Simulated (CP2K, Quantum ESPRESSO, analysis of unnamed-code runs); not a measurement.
# SiO2 (P3_121):H_i (8-fold void), a ladder of methods on one cell (CP2K)

We place the charge-transition levels of H_i (8-fold void) in SiO2 (P3_121) with atom-centred orbitals, then repeat the energies at other levels of method to see what holds. Model: a cell of 72 host atoms with 1 H put in.

Program: CP2K 2026.2. Level of theory: CP2K Gaussian and plane waves DFT, PBEsol, SR-DZVP basis, GTH potentials; charged supercells in a uniform background, point-charge correction with alignment at far sites; the defect is named by its starting site, which the atom put in leaves on relaxing, at some charges or all; energies and band edges count from a defect-free reference that was run again at each level. Results are calculated unless marked as measured.

## (1) Set-up

The cell holds 73 atoms: 24 Si, 48 O and 1 H. Its edges and angles: a = 9.830 Å, b = 8.513 Å, c = 10.863 Å, α = 90.0°, β = 90.0°, γ = 90.0°. It derives from SiO2 (space group P3_121). Nearest the centre at fractional (0.920, 0.177, 0.087): H73 at 0.00 Å, O13 at 2.17 Å, O48 at 2.18 Å, O72 at 2.26 Å, O46 at 2.30 Å, Si1 at 2.46 Å, O52 at 2.49 Å, O25 at 2.52 Å.

Known beforehand: the electronic dielectric constant, (2.46, 2.46, 2.49), and the static one, (4.57, 4.57, 4.79), from a response run on this crystal (DFPT, PBEsol, Quantum ESPRESSO) at that run's own cell.

The cell's shortest repeat is 8.5 Å.

The lattice is that of the generated start and is not relaxed at this level, so the cell is under some stress. The defect cells started from host positions that belonged to a slightly different cell and were relaxed from there (far atoms can keep part of that offset, which is not corrected); the defect-free reference was therefore run again, with its atoms relaxed in this cell from the symmetric sites after random displacements of about 0.02 Å, and all energies, band edges, site potentials and the largest displacements by state count from it. The distances above are those of the first positions.

## (2) Band edges

Levels are counted from the valence top, which comes from the defect-free supercell, zone centre alone; the energy of the host comes from the defect-free supercell at the defects' own k-points, so that the host's part of the sampling error cancels.

The reference run again (same program, basis, grids and k-point as the defect cells; input and log not shown here) gives a total energy of -23541.482 eV, 0.899 eV below the mismatched cell, a highest filled level at 1.476 eV and a lowest empty one at 8.099 eV on its own zero.

The gap at this level is 6.62 eV. The plane-wave run of the sampling test gives 5.89 eV with the same functional, on its own k-points and positions; whether basis, potentials, k-points or positions make the difference was not traced.

Test of the sampling: at the zone centre alone the host's energy lies under 1 meV an atom above its value on a dense mesh of the primitive cell, both taken in plane waves, close enough for the relaxations.

## (3) Relaxing each charge state

Each state starts from the atoms near the defect displaced at random, so that no symmetry of the ideal site is imposed. An odd electron count needs spin polarisation, and the total moment is held fixed to keep the state apart from its neighbours in spin. Charge 0 is shown in full.

The input, defect.inp:

```
&GLOBAL
  PROJECT defect
  RUN_TYPE GEO_OPT
  PRINT_LEVEL LOW
&END GLOBAL
&FORCE_EVAL
  METHOD QS
  &DFT
    BASIS_SET_FILE_NAME BASIS_MOLOPT
    POTENTIAL_FILE_NAME GTH_POTENTIALS
    UKS T
    MULTIPLICITY 2
    &MGRID
      CUTOFF 500
      REL_CUTOFF 45
      NGRIDS 5
    &END MGRID
    &QS
      METHOD GPW
      EPS_DEFAULT 1.0E-10
      EXTRAPOLATION USE_PREV_P
    &END QS
    &SCF
      SCF_GUESS ATOMIC
      EPS_SCF 1.0E-5
      MAX_SCF 150
      ADDED_MOS 16 16
      CHOLESKY OFF
      EPS_EIGVAL 1.0E-7
      &DIAGONALIZATION ON
        ALGORITHM STANDARD
      &END DIAGONALIZATION
      &MIXING ON
        METHOD BROYDEN_MIXING
        ALPHA 0.2
        BETA 1.5
        NBUFFER 8
      &END MIXING
      &SMEAR ON
        METHOD FERMI_DIRAC
        ELECTRONIC_TEMPERATURE [K] 116.045
        FIXED_MAGNETIC_MOMENT 1
      &END SMEAR
    &END SCF
    &XC
      &XC_FUNCTIONAL
        &GGA_X_PBE_SOL
        &END GGA_X_PBE_SOL
        &GGA_C_PBE_SOL
        &END GGA_C_PBE_SOL
      &END XC_FUNCTIONAL
    &END XC
    &PRINT
      &KPOINTS ON
      &END KPOINTS
      &MULLIKEN ON
        &EACH
          QS_SCF 0
          GEO_OPT 0
          CELL_OPT 0
          MD 0
        &END EACH
        ADD_LAST NUMERIC
      &END MULLIKEN
      &MO ON
        ENERGIES T
        OCCUPATION_NUMBERS T
        &EACH
          QS_SCF 0
          GEO_OPT 0
          CELL_OPT 0
          MD 0
        &END EACH
        ADD_LAST NUMERIC
      &END MO
      &E_DENSITY_CUBE ON
        STRIDE 2 2 2
        &EACH
          QS_SCF 0
          GEO_OPT 0
          CELL_OPT 0
          MD 0
        &END EACH
        ADD_LAST NUMERIC
      &END E_DENSITY_CUBE
      &V_HARTREE_CUBE ON
        STRIDE 2 2 2
        &EACH
          QS_SCF 0
          GEO_OPT 0
          CELL_OPT 0
          MD 0
        &END EACH
        ADD_LAST NUMERIC
      &END V_HARTREE_CUBE
    &END PRINT
  &END DFT
  &SUBSYS
    &CELL
      A 9.8299324000 0.0000000000 0.0000000000
      B 0.0000000000 8.5129712000 0.0000000000
      C 0.0000000000 0.0000000000 10.8626022000
      PERIODIC XYZ
    &END CELL
    &COORD
      Si  1.3673196375 2.2731214958 0.0603608597
      Si  3.7868249861 6.5286063028 0.0253115667
      Si  1.3455539861 6.2035273028 3.6282905667
      Si  3.7876049861 1.9807833028 3.6304805667
      Si  2.2828396937 0.0786556853 1.8042434664
      Si  4.7282849861 4.2581953028 1.8286345667
      O   0.4244290930 1.7086420701 4.2334754830
      O   2.8513039861 5.9707153028 4.2065345667
      O   0.8040716731 3.7320336007 0.5581499222
      O   3.2172789861 7.9431663028 0.6019725667
      O   1.2787439315 7.2953407951 2.4225281369
      O   3.7793329861 3.0691723028 2.4094835667
      O   1.3416015835 1.2320031069 1.2092059244
      O   3.7840059861 5.4582083028 1.2594855667
      O   0.7758656253 4.7999730598 3.0192328356
      O   3.2250419861 0.5612353028 3.0557425667
      O   0.4064669861 6.7440453028 4.8507695667
      O   2.8504259861 2.5272653028 4.8541085667
      Si  1.3404449861 2.3084653028 5.4260995667
      Si  3.7833909861 6.5326663028 5.4260065667
      Si  1.3466039861 6.2029633028 9.0273495667
      Si  3.7911869861 1.9801373028 9.0277645667
      Si  2.2786759861 0.0394003028 7.2301075667
      Si  4.7295979861 4.2591763028 7.2264835667
      O   0.4080386031 1.7172717462 9.5697626818
      O   2.8522539861 5.9703443028 9.6061505667
      O   0.7639229861 3.7213033028 5.9971525667
      O   3.2139159861 7.9460303028 6.0024115667
      O   1.3265539861 7.2964283028 7.8104935667
      O   3.7803119861 3.0698593028 7.8077395667
      O   1.3323029861 1.2386633028 6.6611735667
      O   3.7849299861 5.4603303028 6.6586985667
      O   0.8106929861 4.7769223028 8.4440255667
      O   3.2262829861 0.5610243028 8.4546955667
      O   0.4537976839 6.7417829101 10.2301238070
      O   2.8629463618 2.4780216585 10.2361158566
      Si  6.2677777093 2.3418730952 0.0203103746
      Si  8.6855229192 6.4803095123 0.0037903609
      Si  6.2243429861 6.2054893028 3.6269365667
      Si  8.6572294486 1.9808640739 3.5764899818
      Si  7.2218441174 0.0141679565 1.8101523664
      Si  9.5681210022 4.2536668352 1.8553112751
      O   5.2973259861 1.7475383028 4.2058985667
      O   7.7269679861 5.9675403028 4.2089555667
      O   5.6921386518 3.7486720698 0.6385264180
      O   8.1480141154 7.9773962500 0.6254734151
      O   6.1914773599 7.3135499289 2.4357655809
      O   8.6596304719 3.1100087826 2.4354730475
      O   6.2657012176 1.2287853226 1.2187687639
      O   8.6736219926 5.3994938731 1.2259646702
      O   5.6716929861 4.7824123028 3.0550095667
      O   8.0891486327 0.5278562655 3.0323741412
      O   5.2928979861 6.7553653028 4.8524015667
      O   7.7399194932 2.5374517507 4.9039132169
      Si  6.2320229861 2.3066043028 5.4262745667
      Si  8.6584889861 6.5234203028 5.4293645667
      Si  6.2304659861 6.2020063028 9.0272355667
      Si  8.6764080353 1.9970061047 8.9799481793
      Si  7.1789829861 0.0356643028 7.2291405667
      Si  9.5954779861 4.2599863028 7.2316885667
      O   5.3116941922 1.7857645614 9.6350662978
      O   7.7368869861 5.9662833028 9.6020815667
      O   5.6684789861 3.7232463028 6.0013035667
      O   8.1191469861 7.9472923028 6.0042135667
      O   6.2271369861 7.2926533028 7.8087385667
      O   8.6514626569 3.0357951362 7.8325287678
      O   6.2356589861 1.2365693028 6.6606595667
      O   8.6397419861 5.4533993028 6.6639135667
      O   5.6725919861 4.7812443028 8.4544985667
      O   8.1296391741 0.5455397742 8.5026487323
      O   5.2984859861 6.7496083028 10.2543665667
      O   7.7698618741 2.5185389798 10.2962198228
      H   9.0328755434 1.5544189690 0.9643257286
    &END COORD
    &KIND Si
      BASIS_SET DZVP-MOLOPT-SR-GTH-q4
      POTENTIAL GTH-PBE-q4
    &END KIND
    &KIND O
      BASIS_SET DZVP-MOLOPT-SR-GTH-q6
      POTENTIAL GTH-PBE-q6
    &END KIND
    &KIND H
      BASIS_SET DZVP-MOLOPT-SR-GTH-q1
      POTENTIAL GTH-PBE-q1
    &END KIND
    &PRINT
      &ATOMIC_COORDINATES ON
      &END ATOMIC_COORDINATES
      &CELL ON
      &END CELL
    &END PRINT
  &END SUBSYS
  &PRINT
    &FORCES ON
    &END FORCES
  &END PRINT
&END FORCE_EVAL
&MOTION
  &GEO_OPT
    OPTIMIZER BFGS
    MAX_ITER 80
    MAX_FORCE [eV*angstrom^-1] 0.04
    RMS_FORCE [eV*angstrom^-1] 0.04
    MAX_DR 5.0E-2
    RMS_DR 3.0E-2
  &END GEO_OPT
  &PRINT
    &TRAJECTORY ON
    &END TRAJECTORY
    &CELL ON
    &END CELL
    &FORCES ON
    &END FORCES
    &RESTART OFF
    &END RESTART
    &RESTART_HISTORY OFF
    &END RESTART_HISTORY
  &END PRINT
&END MOTION
```

Command:

```bash
$ OMP_NUM_THREADS=1 cp2k.psmp -i defect.inp -o defect.out
```

Numbers of over 12 decimals in the logs are rounded to 6 here.

Output:

```text
CP2K| version string:                                       CP2K version 2026.2
 CP2K| Input file name                                                defect.inp

[...]
GLOBAL| Basis set file name                                        BASIS_MOLOPT
 GLOBAL| Potential file name                                      GTH_POTENTIALS
[...]
GLOBAL| Project name                                                     defect
 GLOBAL| Run type                                                        GEO_OPT
[...]
GLOBAL| Total number of message passing processes                             1
 GLOBAL| Number of threads for this process                                    1
[...]
CELL| Volume [angstrom^3]:                                           909.003532
 CELL| Vector a [angstrom]:       9.830     0.000     0.000   |a| =     9.829932
 CELL| Vector b [angstrom]:       0.000     8.513     0.000   |b| =     8.512971
 CELL| Vector c [angstrom]:       0.000     0.000    10.863   |c| =    10.862602
 CELL| Angle (b,c), alpha [degree]:                                    90.000000
 CELL| Angle (a,c), beta  [degree]:                                    90.000000
 CELL| Angle (a,b), gamma [degree]:                                    90.000000
 CELL| Numerically orthorhombic:                                             YES
 CELL| Periodicity                                                           XYZ

[...]
TOTAL NUMBERS AND MAXIMUM NUMBERS

  Total number of            - Atomic kinds:                                   3
                             - Atoms:                                         73
                             - Shell sets:                                    73
                             - Shells:                                       363
                             - Primitive Cartesian functions:                341
                             - Cartesian basis functions:                   1013
                             - Spherical basis functions:                    941

  Maximum angular momentum of- Orbital basis functions:                        2
                             - Local part of the GTH pseudopotential:          2
                             - Non-local part of the GTH pseudopotential:      2

 MODULE QUICKSTEP: ATOMIC COORDINATES IN ANGSTROM

   Atom Kind Element         X             Y             Z       Z(eff)     Mass
[... as in the input ...]

 SCF PARAMETERS         Density guess:                                    ATOMIC
                        --------------------------------------------------------
                        max_scf:                                             150
                        max_scf_history:                                       0
                        max_diis:                                              4
                        --------------------------------------------------------
                        eps_scf:                                        1.00E-05
                        eps_scf_history:                                0.00E+00
                        eps_diis:                                       1.00E-01
                        eps_eigval:                                     1.00E-07
                        --------------------------------------------------------
                        level_shift [a.u.]:                             0.000000
                        added MOs                                        16   16
                        --------------------------------------------------------
                        Mixing method:                            BROYDEN_MIXING
                                                charge density mixing in g-space
                        --------------------------------------------------------
                        Smear method:                                FERMI_DIRAC
                        Electronic temperature [K]:                        116.0
                        Electronic temperature [a.u.]:                  3.67E-04
                        Accuracy threshold:                             1.00E-10
                        Fixed magnetic moment set to:                        1.0
                        --------------------------------------------------------
                        No outer SCF

 BFGS| Use rational function optimization for step estimation:                NO
 BFGS| Use model Hessian for initial guess:                                  YES
 BFGS| Restart Hessian:                                                       NO
 BFGS| Trust radius:                                                       0.472

[...]
***                     STARTING GEOMETRY OPTIMIZATION                      ***
 ***                                   BFGS                                  ***
[...]
Extrapolation method: initial_guess

 Spin 1

 Number of electrons:                                                        193
 Number of occupied orbitals:                                                193
 Number of molecular orbitals:                                               209

 Spin 2

 Number of electrons:                                                        192
 Number of occupied orbitals:                                                192
[...]
***                    GEOMETRY OPTIMIZATION COMPLETED                      ***
[...]
write_final_structure: Optimization converged, writing XYZ file gladly:
  defect-FINAL-1_13.xyz

 write_final_structure: Optimization converged, writing CIF file gladly:
  defect-FINAL-1_13.cif

 write_final_structure: Done!

                    Reevaluating energy at the minimum

 Extrapolation method: previous_p

 Spin 1

 Number of electrons:                                                        193
 Number of occupied orbitals:                                                193
 Number of molecular orbitals:                                               209

 Spin 2

 Number of electrons:                                                        192
 Number of occupied orbitals:                                                192
 Number of molecular orbitals:                                               208

 Number of orbital functions:                                                941
 Number of independent orbital functions:                                    941

 SCF WAVEFUNCTION OPTIMIZATION

  Step     Update method    Convergence         Total energy    Change
  ------------------------------------------------------------------------------
     1 Broy./Diag. 0.20E+00     0.00002462      -865.6004442052 -8.66E+02
     2 Broy./Diag. 0.20E+00     0.00000403      -865.6000732975  3.71E-04

  *** SCF run converged in     2 steps ***

  Electronic density on regular grids:       -384.9999999986        0.0000000014
  Core density on regular grids:              384.9999999759       -0.0000000241
  Total charge density on r-space grids:       -0.0000000227
  Total charge density g-space grids:          -0.0000000227

  Overlap energy of the core charge distribution:               6.40145e-07
  Self energy of the core charge distribution:              -2240.860232
  Core Hamiltonian energy:                                    630.826338
  Hartree energy:                                             943.664341
  Exchange-correlation energy:                               -199.230522
  Electronic entropic energy:                                  -0.000000
  Fermi energy:                                                 0.264218

  Total energy:                                              -865.600073
  Total energy (extrapolated to T->0):                       -865.600073

 MO| ALPHA EIGENVALUES AND OCCUPATION NUMBERS
 MO|
 MO|  Index      Eigenvalue [a.u.]        Eigenvalue [eV]             Occupation
 [... lower levels ...]
 MO|    184               0.044347               1.206732               1.000000
 MO|    185               0.045032               1.225394               1.000000
 MO|    186               0.045196               1.229846               1.000000
 MO|    187               0.045906               1.249165               1.000000
 MO|    188               0.049515               1.347362               1.000000
 MO|    189               0.053203               1.447721               1.000000
 MO|    190               0.053588               1.458193               1.000000
 MO|    191               0.054653               1.487179               1.000000
 MO|    192               0.054839               1.492241               1.000000
 MO|    193               0.135076               3.675617               1.000000
[...]
MO| Sum:                                                             193.000000
 MO| E(Fermi):            0.289638 a.u.          7.881452 eV
 MO| Band gap:            0.166279 a.u.          4.524683 eV

 MO| BETA EIGENVALUES AND OCCUPATION NUMBERS
 MO|
 MO|  Index      Eigenvalue [a.u.]        Eigenvalue [eV]             Occupation
 [... lower levels ...]
[...]
MO|    204               0.382205              10.400320               0.000000
 MO|    205               0.383435              10.433789               0.000000
 MO|    206               0.385452              10.488684               0.000000
 MO|    207               0.386309              10.512015               0.000000
 MO|    208               0.386443              10.515656               0.000000
 MO| Sum:                                                             192.000000
 MO| E(Fermi):            0.238798 a.u.          6.498029 eV
 MO| Band gap:            0.195418 a.u.          5.317589 eV

  Integrated spin density:                                          1.0000000000
  Integrated absolute spin density:                                 1.0370955185

 The sum of alpha and beta density is written in Cube    file format to the file:

 defect-ELECTRON_DENSITY-1_13.cube

 The spin density is written in Cube    file format to the file:

 defect-SPIN_DENSITY-1_13.cube

 !-----------------------------------------------------------------------------!
                     Mulliken Population Analysis

 #  Atom  Element  Kind  Atomic population (alpha,beta) Net charge  Spin moment
       1     Si       1         1.649118     1.578081     0.772802     0.071037
       2     Si       1         1.557666     1.557168     0.885166     0.000497
       3     Si       1         1.559686     1.559448     0.880867     0.000238
       4     Si       1         1.557369     1.557245     0.885385     0.000124
       5     Si       1         1.565986     1.557143     0.876871     0.008843
       6     Si       1         1.558144     1.557942     0.883914     0.000202
       7     O        2         3.221126     3.221207    -0.442334    -0.000081
       8     O        2         3.220456     3.220446    -0.440902     0.000010
       9     O        2         3.213748     3.209306    -0.423054     0.004442
      10     O        2         3.220870     3.220829    -0.441698     0.000041
[...]
69     O        2         3.218965     3.218890    -0.437855     0.000075
      70     O        2         3.220404     3.220524    -0.440928    -0.000121
      71     O        2         3.220548     3.220480    -0.441028     0.000069
      72     O        2         3.225228     3.209235    -0.434464     0.015993
      73     H        3         0.753910     0.050264     0.195825     0.703646
 # Total charge and spin      193.000000   192.000000    -0.000000     1.000000

 !-----------------------------------------------------------------------------!

 ENERGY| Total FORCE_EVAL ( QS ) energy [hartree]           -865.600073
```

It took 39 min on 1 thread of Arm Neoverse V2, shared host; peak memory 2.8 GiB.

The trajectory file begins after the first move, so step 0 below is not the start; the moves count from the displaced start. The last entry is the final structure solved once more.

[end of part 1 of 3]

[Logs are printed without paths, hosts, clocks, repeated set-up lines and the standing remarks that a program may print on its own settings, such as how far it seeks lower states.]

[Hosts, paths, dates, database ids (printed as entryN), source tags and the programs' standing remarks are cut or masked in the printed files.]

[For some hosts the program warned that the k-mesh of the response run may be too coarse for force constants and the static dielectric constant; such warnings are not shown here.]

[Charge tables in the logs are Mulliken or Hirshfeld populations, whose sizes and signs can differ; where basis functions stand at a vacancy, SIESTA counts their charge against the missing atom's valence.]

[In relaxation paths of CP2K, step 0 can be the structure after the first move, since the trajectory file begins there, and the last row can be the final structure solved once more.]

[This study's Quantum ESPRESSO runs used version 7.5.]
